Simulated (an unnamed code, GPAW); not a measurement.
## MoS2 (model structure): what the settings do to the optical spectrum

Settings are changed, step by step, from a base run on MoS2 (model structure). The cell was made here by substitution or stacking, whether or not such a phase is known. The cell is first relaxed with the unnamed code.

Program: GPAW 26.7.0. Level of theory: DFT, PBE, plane-wave PAW (GPAW data sets), scalar-relativistic, RPA, optical limit. Results are calculated unless marked as measured.

### 1. The starting structure

The cell holds 3 atoms: 1 Mo and 2 S. Its edges and angles: a = 3.093 Å, b = 3.093 Å, c = 29.962 Å, α = 90.0°, β = 90.0°, γ = 120.0°. All Se replaced by S in a single layer of MoSe2. Vacuum lies along c. The height across the vacuum is the one that the program set for its solve, not the one typed.

### 2. Relaxation

The structure was built or cut out here, so it is relaxed before any spectrum is computed.

This step: DFT, PBE, plane-wave PAW, default files, scalar-relativistic, relaxation (unnamed code).

File input.yaml:

```yaml
crystal:
  lattice:
    - [3.093477419, -5.8e-09, 0.0]
    - [-1.5467387045, 2.6790300338, 0.0]
    - [0.0, 0.0, 19.30763106]
  atoms:
    - { symbol: Mo, position: [0.0, 0.0, 0.5] }
    - { symbol: S, position: [0.3333333333, 0.6666666667, 0.57978623] }
    - { symbol: S, position: [0.3333333333, 0.6666666667, 0.42021377] }
  periodic: [true, true, false]
kpoints:
  mp_grid: { grid: [8, 8, 1] }
scf:
  occupations: { method: fermi_dirac, width: 0.05 }
hamiltonian:
  xc: pbe
output:
  forces: true
  stress: true
relax:
  f_tol: 0.02
  max_steps: 50
  cell: {}
```

Started as:

```bash
$ dft run input.yaml --threads 1 --pin off --max-ram 4096MiB --backend cpu --events-out ev --progress --plain --runs-dir out
```

Numbers of over 12 decimals in the logs are rounded to 6 here.

Output:

```text
[...]
F+E_penalty+E_count = -6762.81580570 eV   max|allowed force component| = 1.792e-3 eV/Å   (the final SCF, on the basis selected at the relaxed cell)
  cell:  # Å, volume = 263.1767 Å³
    - [3.184737, -5.9574634982883835e-9, 0]
    - [-1.592368, 2.758063, 0]
    - [0, 0, 29.961932]
  atoms:
    - { symbol: Mo, position: [4.111937129797071e-18, 3.289549702545188e-17, 0.322203] }
    - { symbol: S, position: [0.333333, 0.666667, 0.374362] }
    - { symbol: S, position: [0.333333, 0.666667, 0.270044] }
[key lines of the parts left out:]
SCF converged after 7 iterations
Free energy (F): -6762.815806 eV
Fermi energy:    -5.056747 eV
P = ½ c Tr σ = -0.0072 N/m
```

Wall time 17 s (1 thread of Arm Neoverse V2, shared host); peak memory 0.4 GiB.

With the open boundary the program solves in a cell lengthened to 30.0 Å along the normal; volumes below are of that cell.

The steps of the relaxation:

| step | energy less that of the first step (eV) | largest force component (eV/Å) | volume (Å³) |
| --- | --- | --- | --- |
| 1 | 0.0000 | 1.0965 | 248.31 |
| 2 | -0.1349 | 0.0431 | 264.25 |
| 3 | -0.1352 | 0.0434 | 262.83 |
| 4 | -0.1354 | 0.0016 | 263.18 |
| 5* | -0.1357 | 0.0018 | 263.18 |

Relaxation steps marked * repeat the geometry before them on a plane-wave basis chosen anew for their cell, so energy and pressure can jump there.

Forces are held to the 12 operations that the run works with; a distortion that breaks them can't arise in this run.

| cell as run | before | after | change |
| --- | --- | --- | --- |
| a (Å) | 3.093 | 3.185 | +3.0 % |
| b (Å) | 3.093 | 3.185 | +3.0 % |

The atoms that moved most (Å, along periodic axes as changes of fractional coordinates times the final cell, across vacuum about the mean position):

| atom | dx | dy | dz | length |
| --- | --- | --- | --- | --- |
| S3 | 0.000 | 0.000 | -0.022 | 0.022 |
| S2 | 0.000 | 0.000 | 0.022 | 0.022 |

The relaxed structure:

```xyz
3
Lattice="3.1847 0.0000 0.0000 -1.5924 2.7581 0.0000 0.0000 0.0000 29.9619" Properties=species:S:1:pos:R:3
Mo    0.0000    0.0000    9.6538
S     0.0000    1.8387   11.2166
S     0.0000    1.8387    8.0910
```

The relaxation ends with a largest force component of 0.0018 eV/Å.

### 3. Ground state

First the ground state: is it a metal or has it a gap?

This step: DFT, PBE, plane-wave PAW (GPAW data sets), scalar-relativistic, ground state (GPAW 26.7.0).

The cell differs from the one that the last finished run ended in (c 29.962 → 19.308 Å).

File gs.py:

```python
from ase import Atoms
from ase.dft.bandgap import bandgap
from gpaw import GPAW, PW, FermiDirac

atoms = Atoms(['Mo', 'S', 'S'],
              cell=[[3.184736567706, -0.000000005973, 0.000000000000],
                    [-1.592368278680, 2.758062774981, 0.000000000000],
                    [0.000000000000, 0.000000000000, 19.307631060000]],
              scaled_positions=[[0.000000000000, 0.000000000000, 0.500000000000],
                                [0.333333333333, 0.666666666667, 0.580940990200],
                                [0.333333333333, 0.666666666667, 0.419059009800]],
              pbc=[True, True, False])
atoms.calc = GPAW(mode=PW(450), xc='PBE', kpts={'size': (8, 8, 1), 'gamma': True},
                  occupations=FermiDirac(0.05), maxiter=150, txt='gs.txt')
print('energy (eV)', atoms.get_potential_energy())
print('Fermi level (eV)', atoms.calc.get_fermi_level())
print('valence electrons', atoms.calc.get_number_of_electrons())
print('gap (eV)', bandgap(atoms.calc, output=None)[0])
print('direct gap (eV)', bandgap(atoms.calc, direct=True, output=None)[0])
atoms.calc.write('gs.gpw')
```

Started as:

```bash
$ OMP_NUM_THREADS=1 python gs.py
```

Output:

```text
__  _  _
 | _ |_)|_||  |
 |__||  | ||/\| - 26.7.0

Versions:
  Python: 3.12.14
  ASE:    3.29.0
  Numpy:  2.5.5
  Scipy:  1.18.1
  Libxc:  7.0.0

Input parameters:
  mode=PW(ecut=450.000000),
  kpts=MonkhorstPack(size=(8, 8, 1), gamma=True),
  maxiter=150,
  occupations=Occupations(name='fermi-dirac', width=0.05, fixmagmom=False),
  xc=XC(name='PBE')

Diagonalizing LCAO Hamiltonian
Converting LCAO to pw mode

[...]
|         18 |         3.950 |     0.000 |
|         19 |         4.465 |     0.000 |

Gap: 1.816 eV
Transition (v -> c):
  (s=0, k=0, n=12, [0.00, 0.00, 0.00]) -> (s=0, k=6, n=13, [0.38, 0.38, 0.00])
Direct/indirect transitions are different
Direct gap: 1.962 eV
Transition at: (s=0, k=6, n=12, [0.38, 0.38, 0.00])
vacuum-level: 4.253  # V

--- standard output ---
energy (eV) -22.101273
Fermi level (eV) -0.820128
valence electrons 26.0
gap (eV) 1.815559
direct gap (eV) 1.962150
[key lines of the parts left out:]
Converged in 10 steps
Free energy:     -22.101273
dipole moment: (-9.458774, -8.305940, 0.000006)  # |e|*Ang
```

Numbers from this step:

```
energy                 : -22.10 eV
Fermi energy           : -0.8201 eV
gap on the k-mesh      : 1.816 eV
direct gap on the mesh : 1.962 eV
electrons              : 26
```

There is a gap, 1.82 eV on this mesh (points off the mesh can give less), so no carriers' term is needed.

### 4. Bands for the response

The response needs many more empty bands than the density does.

This step: DFT, PBE, plane-wave PAW (GPAW data sets), scalar-relativistic, bands at fixed density (GPAW 26.7.0).

File nscf.py:

```python
from ase.dft.bandgap import bandgap
from gpaw import GPAW, FermiDirac

calc = GPAW('gs.gpw').fixed_density(kpts={'size': (24, 24, 1), 'gamma': True}, nbands=52, convergence={'bands': 46},
                                    occupations=FermiDirac(0.001), txt='nscf.txt')
print('gap (eV)', bandgap(calc, output=None)[0])
print('direct gap (eV)', bandgap(calc, direct=True, output=None)[0])
print('top band over the Fermi level (eV)', min(calc.get_eigenvalues(kpt=k)[45] for k in range(len(calc.get_ibz_k_points()))) - calc.get_fermi_level())
calc.write('full.gpw', mode='all')
```

Started as:

```bash
$ OMP_NUM_THREADS=1 python nscf.py
```

Output:

```text
Diagonalizing LCAO Hamiltonian
Converting LCAO to pw mode
convergence criteria:
- Maximum integral of absolute [eigenst]ate change: 4e-08 eV^2 / valence electron
maximum number of iterations: 150

SCF iterations
|iter     |      energy | eigst |  dens |
|iter:   1||             | +3.40 |       |
|iter:   2||             | +2.07 |       |
|iter:   3||             | +1.19 |       |
[...]
|iter:  15||             | -6.74 |       |
|iter:  16||             | -7.13 |       |
|iter:  17||             | -7.53c|       |
SCF steps: 17
  __  _  _
 | _ |_)|_||  |
 |__||  | ||/\| - 26.7.0

Versions:
  Python: 3.12.14
  ASE:    3.29.0
  Numpy:  2.5.5
  Scipy:  1.18.1
  Libxc:  7.0.0

Input parameters:
  mode=PW(ecut=450.000000),
  convergence={'bands': 46},
  gpts=array([16, 16, 96]),
  kpts=MonkhorstPack(size=(24, 24, 1), gamma=True),
  maxiter=150,
  nbands=52,
  occupations=Occupations(name='fermi-dirac', width=0.001, fixmagmom=False),
  parallel={},
  xc=XC(name='PBE')

--- standard output ---
gap (eV) 1.638969
direct gap (eV) 1.658306
top band over the Fermi level (eV) 17.586185
```

Read-outs, printed or worked out from the files:

| Property | Result |
| --- | --- |
| gap on the k-mesh | 1.639 eV |
| direct gap on the mesh | 1.658 eV |

### 5. Dielectric function, RPA

Local fields let the induced charge screen the field inside the cell, which as a rule lowers ε, most along directions where the density is uneven.

This step: DFT, PBE, plane-wave PAW (GPAW data sets), scalar-relativistic, RPA, optical limit (GPAW 26.7.0).

File df.py:

```python
from gpaw.response.df import DielectricFunction

df = DielectricFunction('full.gpw', frequencies={'type': 'nonlinear', 'domega0': 0.03, 'omega2': 8},
                        ecut=50,
                        eta=0.1,
                        nbands=46,
                        truncation='2D',
                        txt='df.txt')
for direction in ['x', 'z']:
    df.get_polarizability(xc='RPA', direction=direction, filename=f'df_{direction}.csv')
```

Started as:

```bash
$ OMP_NUM_THREADS=1 python df.py
```

Output:

```text
Using integrator: PointIntegrator
NonLinearFrequencyDescriptor(from 0.000 to 85.358 eV, 526 points)
Nonperiodic BCs:  [False False  True]
Using integrator: PointIntegrator
NonLinearFrequencyDescriptor(from 0.000 to 85.358 eV, 526 points)
Nonperiodic BCs:  [False False  True]

Calculating chi0 body with:
    Ground state adapter containing:
    Number of spins: 1
    Number of kpoints: 576
    Number of irreducible kpoints: 61
    Number of completely occupied states: 13
    Number of partially occupied states: 13

    Linear response parametrization:
    q_c: [0.0, 0.0, 0.0]
[...]
Calculating chi0 optical extensions with:
    Ground state adapter containing:
    Number of spins: 1
    Number of kpoints: 576
    Number of irreducible kpoints: 61
    Number of completely occupied states: 13
    Number of partially occupied states: 13

    Linear response parametrization:
    Number of frequency points: 526
    Planewave cutoff: 50.0
    Number of bands: 46
    Number of planewaves: 125
    Broadening (eta): 0.1
Integrating chi0 head and wings.

Symmetries of q_c:
    Direct symmetries (Uq -> q): 12
    Indirect symmetries (TUq -> q): 12
In total 24 allowed symmetries.

61 groups of equivalent kpoints. 89.409722% reduction.

Integral kind: spectral function wings
```

This step gave:

| Item | Value |
| --- | --- |
| static polarisability along x | 6.141 Å |
| strongest absorbance peak | 2.924 eV |
| peak absorbance | 21.30 % |

The absorbance of the free sheet, E ∥ x has structure finer than the step of the table below, so its rows give means over 0.5 eV, whole bins alone (the curve runs from 0 to 17.5 eV). Peaks (eV: height): 2.94: 21.3, 4.24: 16.2, 6.23: 13.7, 10.88: 13.3.

Values under the direct gap are tails of Lorentzian lines. Absorbance of the free sheet, E ∥ x against photon energy; means over each step:

| photon energy (eV) | absorbance of the free sheet, E ∥ x (%) |
| --- | --- |
| 0.5 | 0.0222 |
| 1.0 | 0.114 |
| 1.5 | 0.854 |
| 2.0 | 3.32 |
| 2.5 | 9.21 |
| 3.0 | 18.2 |
| 3.5 | 14.2 |
| 4.0 | 14.4 |
| 4.5 | 14.5 |
| 5.0 | 12.8 |
| 5.5 | 10.9 |
| 6.0 | 12.6 |
| 6.5 | 10.6 |
| 7.0 | 8.23 |
| 7.5 | 7.93 |
| 8.0 | 5.22 |
| 8.5 | 4.89 |
| 9.0 | 7.15 |
| 9.5 | 7.71 |
| 10.0 | 8.88 |
| 10.5 | 12.0 |
| 11.0 | 12.3 |
| 11.5 | 10.1 |
| 12.0 | 10.1 |
| 12.5 | 8.39 |
| 13.0 | 8.10 |
| 13.5 | 7.79 |
| 14.0 | 7.28 |
| 14.5 | 6.61 |
| 15.0 | 6.25 |
| 15.5 | 5.52 |
| 16.0 | 5.15 |
| 16.5 | 3.73 |
| 17.0 | 4.34 |

### 6. Local-field cutoff, 130 eV

The size of the dielectric matrix is changed.

File df.py:

```python
from gpaw.response.df import DielectricFunction

df = DielectricFunction('full.gpw', frequencies={'type': 'nonlinear', 'domega0': 0.03, 'omega2': 8},
                        ecut=130,
                        eta=0.1,
                        nbands=46,
                        truncation='2D',
                        txt='df.txt')
for direction in ['z']:
    df.get_polarizability(xc='RPA', direction=direction, filename=f'df_{direction}.csv')
```

Started as:

```bash
$ OMP_NUM_THREADS=1 python df.py
```

Output:

```text
Using integrator: PointIntegrator
NonLinearFrequencyDescriptor(from 0.000 to 85.358 eV, 526 points)
Nonperiodic BCs:  [False False  True]
Using integrator: PointIntegrator
NonLinearFrequencyDescriptor(from 0.000 to 85.358 eV, 526 points)
Nonperiodic BCs:  [False False  True]

Calculating chi0 body with:
    Ground state adapter containing:
    Number of spins: 1
    Number of kpoints: 576
    Number of irreducible kpoints: 61
    Number of completely occupied states: 13
    Number of partially occupied states: 13

    Linear response parametrization:
    q_c: [0.0, 0.0, 0.0]
[...]
Calculating chi0 optical extensions with:
    Ground state adapter containing:
    Number of spins: 1
    Number of kpoints: 576
    Number of irreducible kpoints: 61
    Number of completely occupied states: 13
    Number of partially occupied states: 13

    Linear response parametrization:
    Number of frequency points: 526
    Planewave cutoff: 130.0
    Number of bands: 46
    Number of planewaves: 533
    Broadening (eta): 0.1
Integrating chi0 head and wings.

Symmetries of q_c:
    Direct symmetries (Uq -> q): 12
    Indirect symmetries (TUq -> q): 12
In total 24 allowed symmetries.

61 groups of equivalent kpoints. 89.409722% reduction.

Integral kind: spectral function wings
```

The Im polarisability per area has structure finer than the step of the table below, so its rows give means over 0.5 eV, whole bins alone (the curve runs from 0 to 17.5 eV). Peaks (eV: height): base run 8.96: 0.118, 15.44: 0.199, 16.54: 0.243; local-field cutoff, 130 eV 8.96: 0.116, 15.44: 0.202, 16.54: 0.247.

The runs together. The Im polarisability per area by photon energy; means over each step:

| photon energy (eV) | base run (Å) | local-field cutoff, 130 eV (Å) |
| --- | --- | --- |
| 0.5 | 1.5e-4 | 1.5e-4 |
| 1.0 | 3.1e-4 | 3.0e-4 |
| 1.5 | 5.0e-4 | 4.9e-4 |
| 2.0 | 7.9e-4 | 7.7e-4 |
| 2.5 | 0.00211 | 0.00204 |
| 3.0 | 0.00595 | 0.00577 |
| 3.5 | 0.0105 | 0.0103 |
| 4.0 | 0.0117 | 0.0113 |
| 4.5 | 0.0216 | 0.0204 |
| 5.0 | 0.0181 | 0.0180 |
| 5.5 | 0.0209 | 0.0214 |
| 6.0 | 0.0317 | 0.0321 |
| 6.5 | 0.0326 | 0.0327 |
| 7.0 | 0.0531 | 0.0525 |
| 7.5 | 0.0522 | 0.0511 |
| 8.0 | 0.0679 | 0.0669 |
| 8.5 | 0.0844 | 0.0809 |
| 9.0 | 0.103 | 0.101 |
| 9.5 | 0.0743 | 0.0738 |
| 10.0 | 0.0751 | 0.0729 |
| 10.5 | 0.0825 | 0.0831 |
| 11.0 | 0.0821 | 0.0817 |
| 11.5 | 0.109 | 0.109 |
| 12.0 | 0.103 | 0.104 |
| 12.5 | 0.117 | 0.117 |
| 13.0 | 0.125 | 0.127 |
| 13.5 | 0.117 | 0.118 |
| 14.0 | 0.130 | 0.131 |
| 14.5 | 0.151 | 0.152 |
| 15.0 | 0.162 | 0.163 |
| 15.5 | 0.189 | 0.191 |
| 16.0 | 0.184 | 0.186 |
| 16.5 | 0.232 | 0.236 |
| 17.0 | 0.222 | 0.224 |

[end of part 1 of 2]

[Machine, clock and banner lines and Python warnings are left out of the logs.]

[Logs are printed without paths, hosts, clocks, repeated set-up lines and the standing remarks that a program may print on its own settings, such as how far it seeks lower states.]

[Hosts, paths, dates, database ids (printed as entryN), source tags and the programs' standing remarks are cut or masked in the printed files.]
